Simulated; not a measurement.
**NbAgO3 (Pm-3m): Grüneisen parameters**

Aim: how the phonons of NbAgO3 (Pm-3m) shift with volume, and the thermal expansion that follows.

Method: DFT PBEsol, scalar-relativistic, plane waves, PAW; PAW set soft_1.

### 1. Starting point

The structure is cubic, space group Pm-3m (No. 221). The conventional cell has a = 3.950 Å, b = 3.950 Å, c = 3.950 Å, α = 90.00°, β = 90.00°, γ = 90.00°. Nearest to Nb lie 6 O at 1.98 Å. Nearest to Ag lie 12 O at 2.79 Å. Nearest to O lie 2 Nb at 1.98 Å. Farther neighbours and most contacts between anions are not listed.

### 2. The dispersion

The cell comes from relaxations at this level that are not shown. Stability and thermal properties need the whole zone. Linear response on a 4×4×4 q mesh gives force constants as far as a supercell of that size would, and the tensors from the zone-centre run are typed in so that the long-range dipole term is interpolated apart.

The input, input.yaml:

```yaml
crystal:
  lattice:
    - [3.9502618676, 0.0, 0.0]
    - [0.0, 3.9502618676, 0.0]
    - [0.0, 0.0, 3.9502618676]
  atoms:
    - { symbol: Nb, position: [0.0, 0.0, 0.0] }
    - { symbol: Ag, position: [0.5, 0.5, 0.5] }
    - { symbol: O, position: [0.5, 0.0, 0.0] }
    - { symbol: O, position: [0.0, 0.5, 0.0] }
    - { symbol: O, position: [0.0, 0.0, 0.5] }
kpoints:
  mp_grid: { grid: [8, 8, 8] }
hamiltonian:
  xc: pbesol
  pseudopotentials: { kind: paw, paw: { folder: soft_1 }, xc_functional: pbe }
scf:
  occupations: { method: fixed }
output:
  eigenvalues: true
phonons:
  method: dfpt
  qmesh: [4, 4, 4]
  temperatures: { t_max: 1000, t_step: 50 }
  qpath:
    path:
      - [[0.0, 0.0, 0.0], [0.0, 0.5, 0.0], [0.5, 0.5, 0.0], [0.0, 0.0, 0.0], [0.5, 0.5, 0.5], [0.0, 0.5, 0.0]]
      - [[0.5, 0.5, 0.5], [0.5, 0.5, 0.0]]
    npoints: 10
  non_analytic_term:
    high_frequency_dielectric_tensor: [[7.9058, 0.0, 0.0], [0.0, 7.9058, 0.0], [0.0, 0.0, 7.9058]]
    born_effective_charges:
      - { species: Nb, tensor: [[9.7984, 0.0, 0.0], [0.0, 9.7984, 0.0], [0.0, 0.0, 9.7984]] }
      - { species: Ag, tensor: [[1.5883, 0.0, 0.0], [0.0, 1.5883, 0.0], [0.0, 0.0, 1.5883]] }
      - { species: O, tensor: [[-7.6545, 0.0, 0.0], [0.0, -1.8661, 0.0], [0.0, 0.0, -1.8661]] }
      - { species: O, tensor: [[-1.8661, 0.0, 0.0], [0.0, -7.6545, 0.0], [0.0, 0.0, -1.8661]] }
      - { species: O, tensor: [[-1.8661, 0.0, 0.0], [0.0, -1.8661, 0.0], [0.0, 0.0, -7.6545]] }
    source: "zone-centre run at this cell"
```

Command:

```sh
$ dft run input.yaml --threads 4 --pin off --max-ram 10240MiB --backend cpu --events-out ev --progress --plain --runs-dir out
```

Numbers of over 12 decimals in the logs are rounded to 6 here.

The log of the run:

```text
Engine: dft, aarch64-unknown-linux-gnu
Pseudopotentials: kind: paw
Pseudopotential: Nb, paw, valence charge 13, recommended cutoff 420 eV (normal), soft_1/Nb.paw
Pseudopotential: Ag, paw, valence charge 19, recommended cutoff 420 eV (normal), soft_1/Ag.paw
Pseudopotential: O, paw, valence charge 6, recommended cutoff 420 eV (normal), soft_1/O.paw
Functional definition: PBEsol
  exchange = pbesol_x
  correlation = pbesol_c
Crystal: 5 atoms, lattice volume = 61.642 Å³
Basis set: ecut = 420 eV, 1213 PW (Γ), exchange–correlation on 54×54×54 points (8 copies of the dense FFT grid, shifted against one another)
Bands: 30, of which v1, the nominal top of the filled ones, is band 25 counted from 1 (24 counted from 0)
Symmetry: 48 space group operations
k-points: 35 of 512
Non-local potential: Nb, projectors of the file, l = 0: 3, l = 1: 2, l = 2: 2, l = 3: 1
Non-local potential: Ag, projectors of the file, l = 0: 3, l = 1: 2, l = 2: 2, l = 3: 1
Non-local potential: O, projectors of the file, l = 0: 2, l = 1: 2, l = 2: 1
PAW form: soft (Blöchl's): semilocal exchange-correlation on the pseudo side does not see the compensation charge
PAW frozen core: Nb, regenerated for the run's functional, and the local potential with it (the file was generated under x = pbe(κ = 0.804, μ = 0.219515), c = pbe(β = 0.066725))
PAW frozen core: Ag, regenerated for the run's functional, and the local potential with it (the file was generated under x = pbe(κ = 0.804, μ = 0.219515), c = pbe(β = 0.066725))
PAW frozen core: O, regenerated for the run's functional, and the local potential with it (the file was generated under x = pbe(κ = 0.804, μ = 0.219515), c = pbe(β = 0.066725))
PAW one-centre angular grid: Nb, 590 points (default); XC on 64 Gauss nodes
PAW one-centre angular grid: Ag, 590 points (default); XC on 64 Gauss nodes
PAW one-centre angular grid: O, 110 points (default); XC on 64 Gauss nodes
Initial density: superposition of atomic densities (chi_scale 0.1, normalization cell, long waves kept (reshape's long-wave potential 0.01 eV rms))
Initial wavefunctions: pseudopotential atomic-orbital guess
Functional: x = pbesol(κ = 0.804, μ = 0.123457), c = pbesol(β = 0.046)
SCF iter   1: F=—  HF=-13703.012413 eV  |F-HF|=—  |Δ(HF+E_count)|=         —  Δρ=8.30e-2  dr2=4.71e0  ethr=3.10e-3  ⟨swp⟩=4.0  Hψ=3362  notcnv=0  defer=58
preconditioner: auto → Resta (q_TF=auto, 2.635 Å⁻¹)  ε∞=5.4  [insulator: Δε(μ)=1.488 eV  Ē_g=14.276 eV  n_scr=18 (ndim 8)  ℏωp=29.9 eV  f_vac=0.000  ε∞_Penn≈5.4]
SCF iter   2: F=—  HF=-13701.914535 eV  |F-HF|=—  |Δ(HF+E_count)|=    1.10e0  Δρ=3.82e-2  dr2=4.57e-1  ethr=3.10e-3  ⟨swp⟩=2.7  Hψ=2234  notcnv=0  defer=43
SCF iter   3: F=—  HF=-13701.843326 eV  |F-HF|=—  |Δ(HF+E_count)|=   7.12e-2  Δρ=1.53e-2  dr2=8.94e-2  ethr=9.14e-4  ⟨swp⟩=2.1  Hψ=1593  notcnv=0  defer=82
SCF iter   4: F=—  HF=-13701.841611 eV  |F-HF|=—  |Δ(HF+E_count)|=   1.71e-3  Δρ=4.64e-3  dr2=7.64e-3  ethr=1.79e-4  ⟨swp⟩=2.1  Hψ=1673  notcnv=0  defer=92
SCF iter   5: F=—  HF=-13701.841448 eV  |F-HF|=—  |Δ(HF+E_count)|=   1.63e-4  Δρ=1.17e-3  dr2=5.21e-4  ethr=1.53e-5  ⟨swp⟩=2.0  Hψ=1597  notcnv=0  defer=94
SCF iter   6: F=—  HF=-13701.841617 eV  |F-HF|=—  |Δ(HF+E_count)|=   1.69e-4  Δρ=2.61e-4  dr2=2.68e-5  ethr=1.04e-6  ⟨swp⟩=2.0  Hψ=1791  notcnv=0  defer=93
SCF iter   7: F=—  HF=-13701.841627 eV  |F-HF|=—  |Δ(HF+E_count)|=   9.77e-6  Δρ=3.84e-5  dr2=9.87e-7  ethr=5.36e-8  ⟨swp⟩=2.2  Hψ=1479  notcnv=0  defer=35
SCF iter   8: F=—  HF=-13701.841628 eV  |F-HF|=—  |Δ(HF+E_count)|=   6.28e-7  Δρ=8.22e-6  dr2=3.90e-8  ethr=1.97e-9  ⟨swp⟩=2.5  Hψ=1759  notcnv=0  defer=35
SCF iter   9: F=—  HF=-13701.841628 eV  |F-HF|=—  |Δ(HF+E_count)|=   1.92e-8  Δρ=2.24e-6  dr2=4.16e-9  ethr=7.80e-11  ⟨swp⟩=2.0  Hψ=1677  notcnv=0  defer=35
SCF iter  10: F=—  HF=-13701.841628 eV  |F-HF|=—  |Δ(HF+E_count)|=  2.29e-10  Δρ=4.93e-7  dr2=9.57e-11  ethr=8.32e-12  ⟨swp⟩=2.0  Hψ=1475  notcnv=0  defer=35
SCF iter  11: F=-13701.841628 eV  HF=-13701.841628 eV  |F-HF|=0.00e0  |Δ(HF+E_count)|=  3.64e-12  Δρ=1.27e-7  dr2=6.59e-12  ethr=1.00e-12  ⟨swp⟩=11.3  Hψ=5426  notcnv=0
SCF 1 converged in 11 iterations: F = -13701.841628 eV  dr2 = 6.59e-12
  greatest PAW one-centre occupation: 1.000 electrons in one spin orbital (limit 2), on the Ag atom at site 1 (counted from 0), in its partial waves of l = 0
NSCF: frozen V_eff on 35 k-points
NSCF: frozen V_eff on 125 k-points
DFPT response loops at q = (0, 0, 0) (fractional): preconditioner auto → Resta (q_TF=auto, 2.635 Å⁻¹)  ε∞=6.5 (no band partly filled); β = 1.00, the filter's whole step (`scf.mixing.beta` (0.50) is not read by the response loops at its default; to damp them type it under 1.00, their step now; it binds the ground state too); Broyden in place of MSR1
NSCF: frozen V_eff on 400 k-points
DFPT response loops at q = (0, 0, 0.25) (fractional): mixed as the last ones told, above
NSCF: frozen V_eff on 250 k-points
DFPT response loops at q = (0, 0, -0.5) (fractional): mixed as the last ones told, above
NSCF: frozen V_eff on 640 k-points
DFPT response loops at q = (0, 0.25, 0.25) (fractional): mixed as the last ones told, above
NSCF: frozen V_eff on 400 k-points
DFPT response loops at q = (0, 0.25, -0.5) (fractional): mixed as the last ones told, above
NSCF: frozen V_eff on 250 k-points
DFPT response loops at q = (0, -0.5, -0.5) (fractional): mixed as the last ones told, above
NSCF: frozen V_eff on 1024 k-points
DFPT response loops at q = (0.25, 0.25, 0.25) (fractional): mixed as the last ones told, above
NSCF: frozen V_eff on 640 k-points
DFPT response loops at q = (0.25, 0.25, -0.5) (fractional): mixed as the last ones told, above
NSCF: frozen V_eff on 400 k-points
DFPT response loops at q = (0.25, -0.5, -0.5) (fractional): mixed as the last ones told, above
NSCF: frozen V_eff on 250 k-points
DFPT response loops at q = (-0.5, -0.5, -0.5) (fractional): mixed as the last ones told, above
SCF converged after 11 iterations
Free energy (F): -13701.841628 eV
Harris-Foulkes:  -13701.841628 eV  (|F-HF|=0.00e0)
Internal energy: -13701.841628 eV  (E = F + TS)
E sigma→0 (E₀):  -13701.841628 eV
Fermi energy:    10.717965 eV
--- Per-component energies (eV) ---
  E_band       = -422.876056
  E_kinetic    = 1345.166130
  E_local      = -4078.911941  (includes V_loc(G=0)·N_el)
  E_nonlocal   = 285.634573
  E_hartree    = 1722.390813
  E_xc         = -532.263383
  E_vxc        = -669.622443  (∫ρ·V_xc dr)
  E_paw        = -7385.765861  (= ΣΔE_a)
  E_vpaw       = -749.926686  (= ΣTr[D̂ρ^β])
  E_aug_tail   = 0.002596  (compensation charges beyond the density's cutoff)
  E_ewald      = -5058.711867
  E_core_change = 0.617313  (= ΣΔE_core)
  E_smearing   = -0.000000  (= −TS)
  E_closure    = 0.000000  (closes the sum)
  Σ components = -13701.841628   (vs F -13701.841628, Δ=0.00e0)
--- Band table (eV; the first three rows and the last of 35) ---
  k-point 0: bands = [... 21 lower, 9.2286, 9.5980, 9.5980, 9.5980, 12.3014, 12.3014, 12.3014, 12.3728, ... 1 higher]
  k-point 1: bands = [... 21 lower, 9.4784, 9.6498, 9.6705, 9.6705, 12.2760, 12.7232, 12.7232, 12.7756, ... 1 higher]
  k-point 2: bands = [... 21 lower, 9.3595, 10.0838, 10.0998, 10.0998, 12.2134, 13.6170, 13.6170, 13.6968, ... 1 higher]
  k-point 34: bands = [... 21 lower, 9.4164, 10.3595, 10.3595, 10.3595, 14.0650, 15.9615, 15.9615, 15.9615, ... 1 higher]
--- Phonons (Γ-DFPT): 4 representative perturbations + reference (Σ response iterations 12) ---
  ASR residual: 3.397e-4 → 0.000e0 eV/Å²; symmetrization residual: 9.013e-6 eV/Å²
  ASR residual per site (eV/Å²): 2.14e-4 5.03e-5 3.40e-4 3.40e-4 3.40e-4
  Γ frequencies (cm⁻¹): -179.23 -179.23 -179.23 0.00 0.00 0.00 56.28 56.28 56.28 105.96 105.96 105.96 499.00 499.00 499.00
--- Phonons (arbitrary-q DFPT): 10 irreducible q on the 4×4×4 mesh ---
  q = [0.0000, 0.0000, 0.0000] (star 1, of the zone-centre solve; hermiticity 1.79e-6, symmetrization 1.47e-12): -179.23 -179.23 -179.23 -0.00 0.00 0.00 56.28 56.28 56.28 105.96 105.96 105.96 499.00 499.00 499.00
  q = [0.0000, 0.0000, 0.2500] (star 6, 9 solved perturbations in 1560 linear systems a pass and spin channel, the states on 200 of 512 k-point pairs; hermiticity 5.00e-7, symmetrization 1.36e-12): -138.78 -138.78 34.15 34.15 55.82 55.82 59.67 127.94 181.05 189.84 189.84 372.64 492.01 492.01 811.16
  q = [0.0000, 0.0000, -0.5000] (star 3, 9 solved perturbations in 975 linear systems a pass and spin channel, the states on 125 of 512 k-point pairs; hermiticity 4.27e-7, symmetrization 1.42e-12): -122.50 -122.50 41.51 41.51 48.94 48.94 73.27 142.37 228.17 257.79 257.79 410.27 482.22 482.22 825.60
  q = [0.0000, 0.2500, 0.2500] (star 12, 9 solved perturbations in 2460 linear systems a pass and spin channel, the states on 320 of 512 k-point pairs; hermiticity 6.89e-7, symmetrization 9.09e-14): -95.81 -35.48 34.90 43.01 49.21 158.42 164.01 164.87 201.90 232.91 257.08 375.25 483.85 533.85 841.95
  q = [0.0000, 0.2500, -0.5000] (star 12, 15 solved perturbations on 200 of 512 k-point pairs; hermiticity 4.71e-7, symmetrization 9.24e-15): -88.67 -76.76 41.63 42.29 44.14 165.38 179.82 201.61 256.42 256.47 323.61 398.82 472.57 534.51 859.52
  q = [0.0000, -0.5000, -0.5000] (star 3, 9 solved perturbations in 975 linear systems a pass and spin channel, the states on 125 of 512 k-point pairs; hermiticity 4.53e-7, symmetrization 1.68e-13): -162.33 -85.56 40.84 40.84 43.19 201.22 201.22 255.16 255.16 358.20 358.20 383.27 459.32 538.82 884.31
  q = [0.2500, 0.2500, 0.2500] (star 8, 4 solved perturbations in 1376 linear systems a pass and spin channel, the states on 512 of 512 k-point pairs; hermiticity 6.62e-7, symmetrization 7.72e-13): -46.37 33.67 33.67 42.03 42.03 42.24 212.84 212.84 234.91 294.93 294.93 373.42 519.94 519.94 869.18
  q = [0.2500, 0.2500, -0.5000] (star 12, 9 solved perturbations in 2460 linear systems a pass and spin channel, the states on 320 of 512 k-point pairs; hermiticity 3.85e-7, symmetrization 6.92e-13): -92.80 21.27 40.29 41.95 45.18 60.69 207.40 228.81 313.24 314.84 331.37 389.80 506.05 524.01 886.52
  q = [0.2500, -0.5000, -0.5000] (star 6, 9 solved perturbations in 1560 linear systems a pass and spin channel, the states on 200 of 512 k-point pairs; hermiticity 4.27e-7, symmetrization 1.43e-13): -159.11 -35.81 -35.81 44.71 44.71 46.08 214.69 317.54 317.54 360.89 360.89 377.00 497.44 516.67 906.48
  q = [-0.5000, -0.5000, -0.5000] (star 1, 4 solved perturbations in 350 linear systems a pass and spin channel, the states on 125 of 512 k-point pairs; hermiticity 6.18e-8, symmetrization 1.13e-12): -155.93 -155.93 -155.93 48.51 48.51 48.51 334.11 334.11 334.11 370.49 370.49 370.49 492.61 492.61 923.82
  sum rule: each row above includes the acoustic sum rule's correction from the zone centre's row sums; it moved no ω² by more than (2.40 cm⁻¹)²
  mesh force constants: q→R imaginary residual 7.60e-19; ASR residual 3.397e-4 → 0.000e0 eV/Å²; symmetrization residual 1.421e-14 eV/Å²
  interpolated dispersion: 63 rows × 15 modes
  density of states and harmonic sums: on the 16×16×16 q-mesh, interpolated from the force constants of a 4×4×4 supercell (with the dipole–dipole term of supplied tensors)
  largest difference from the sums on the solved wave vectors: F 3.46e-2 eV, S 5.83e-5 and C_V 2.35e-5 eV/K
  zero-point energy: 0.229812 eV/cell   skipped modes (ω ≤ 0): 286, of them read as no rigid motion or as one in doubt: 283 (1.584e0 modes/cell left out, lowest -179.23 cm⁻¹)   left out of the sums: 1.06e-1 of the cell's modes: C_V's classical limit lies that fraction below 3 k_B per atom; for a crystal, a wire or a layer, F and S can be off by more, and a phonons.interpolated_qmesh denser along its periods is the remedy for the sampling
```

The job ended after 12 min (4 threads of Arm Neoverse V2, shared host; peak memory 2.3 GiB).

In the SCF lines HF is the Harris–Foulkes energy and dr2 the Hartree energy of the density residual, in eV; the loop may stop once dr2 is under the threshold and the program's other checks hold. Hψ counts applications of the Hamiltonian.

This step gave:

| Quantity | Value |
| --- | --- |
| gap on the k-mesh | 1.403 eV |
| volume per atom | 12.33 Å³ |
| sum-rule residual before enforcement | 3.40e-4 eV/Å² |
| lowest frequency on the path | -179.2 cm⁻¹ |
| point group | m-3m |
| highest frequency on the path or at a solved wavevector | 923.8 cm⁻¹ |
| highest optical mode at the zone centre (no LO-TO term) | 499 cm⁻¹ |
| lowest optical zone-centre mode | -179.2 cm⁻¹ |
| lowest mode on the q mesh (acoustic modes at Γ apart) | -179.2 cm⁻¹ |

Frequencies (cm⁻¹) solved at each irreducible wavevector; negative means imaginary. Frequencies by wavevector, by row:

| q in reciprocal lattice units | star | mode 1 | mode 2 | mode 3 | mode 4 | mode 13 | mode 14 | mode 15 |
| --- | --- | --- | --- | --- | --- | --- | --- | --- |
| 0 0 0 | 1 | -179.2 | -179.2 | -179.2 | 0 | 499 | 499 | 499 |
| 0 0 0.25 | 6 | -138.8 | -138.8 | 34.1 | 34.1 | 492 | 492 | 811.2 |
| 0 0 -0.5 | 3 | -122.5 | -122.5 | 41.5 | 41.5 | 482.2 | 482.2 | 825.6 |
| 0 0.25 0.25 | 12 | -95.8 | -35.5 | 34.9 | 43 | 483.9 | 533.9 | 842 |
| 0 0.25 -0.5 | 12 | -88.7 | -76.8 | 41.6 | 42.3 | 472.6 | 534.5 | 859.5 |
| 0 -0.5 -0.5 | 3 | -162.3 | -85.6 | 40.8 | 40.8 | 459.3 | 538.8 | 884.3 |
| 0.25 0.25 0.25 | 8 | -46.4 | 33.7 | 33.7 | 42 | 519.9 | 519.9 | 869.2 |
| 0.25 0.25 -0.5 | 12 | -92.8 | 21.3 | 40.3 | 42 | 506.1 | 524 | 886.5 |
| 0.25 -0.5 -0.5 | 6 | -159.1 | -35.8 | -35.8 | 44.7 | 497.4 | 516.7 | 906.5 |
| -0.5 -0.5 -0.5 | 1 | -155.9 | -155.9 | -155.9 | 48.5 | 492.6 | 492.6 | 923.8 |

Symmetry leaves 10 wavevectors to solve. The lowest mode among them, the acoustic zeros apart, lies at Γ and is imaginary, 179.2i cm⁻¹, so the energy falls along it.

### 3. Relaxing at another volume, volume ratio 0.97

The volume is scaled by 0.97 and held; symmetry leaves nothing to relax, so this is a single point. The modes can then be followed against volume.

input.yaml, the sections that differ from step 2:

```yaml
crystal:
  lattice:
    - [3.9103575043, 0.0, 0.0]
    - [0.0, 3.9103575043, 0.0]
    - [0.0, 0.0, 3.9103575043]
  atoms:
    - { symbol: Nb, position: [0.0, 0.0, 0.0] }
    - { symbol: Ag, position: [0.5, 0.5, 0.5] }
    - { symbol: O, position: [0.5, 0.0, 0.0] }
    - { symbol: O, position: [0.0, 0.5, 0.0] }
    - { symbol: O, position: [0.0, 0.0, 0.5] }
output:
  forces: true
  stress: true
  eigenvalues: true
# kpoints, hamiltonian, scf: as in step 2
# phonons: removed
```

The log of the run:

```text
[...]
Crystal: 5 atoms, lattice volume = 59.793 Å³
Basis set: ecut = 420 eV, 1189 PW (Γ), exchange–correlation on 54×54×54 points (8 copies of the dense FFT grid, shifted against one another)
Bands: 30, of which v1, the nominal top of the filled ones, is band 25 counted from 1 (24 counted from 0)
Symmetry: 48 space group operations
[...]
k-points: 35 of 512
[...]
--- Band table (eV; the first three rows and the last of 35) ---
  k-point 0: bands = [... 21 lower, 9.6686, 10.1173, 10.1173, 10.1173, 12.8853, 12.8853, 12.8853, 12.9452]
  k-point 1: bands = [... 21 lower, 10.0055, 10.1368, 10.1625, 10.1625, 12.8573, 13.3207, 13.3207, 13.3566]
  k-point 2: bands = [... 21 lower, 9.9009, 10.5986, 10.6170, 10.6170, 12.7880, 14.2494, 14.2494, 14.3016]
  k-point 34: bands = [... 21 lower, 9.9309, 10.8545, 10.8545, 10.8545, 14.6162, 16.7083, 16.7083, 16.7083]
[key lines of the parts left out:]
SCF converged after 8 iterations
Free energy (F): -13701.803614 eV
Fermi energy:    11.246273 eV
P = ⅓ Tr σ = 6.8005 GPa (68.005 kbar)
```

Wall time 0.95 s (4 threads); peak memory 0.38 GiB.

Numbers from this step:

- pressure: 6.800 GPa
- gap on the k-mesh: 1.440 eV
- volume per atom: 11.96 Å³
- direct gap on mesh: 1.600 eV

At this level the gap is 1.44 eV on the k-mesh of the self-consistent run, which can miss the band edges.

(Part 1 of 2 ends here.)

[Logs are printed without paths, hosts, clocks, repeated set-up lines and the standing remarks that a program may print on its own settings, such as how far it seeks lower states.]

[Hosts, paths, dates, database ids (printed as entryN), source tags and the programs' standing remarks are cut or masked in the printed files.]
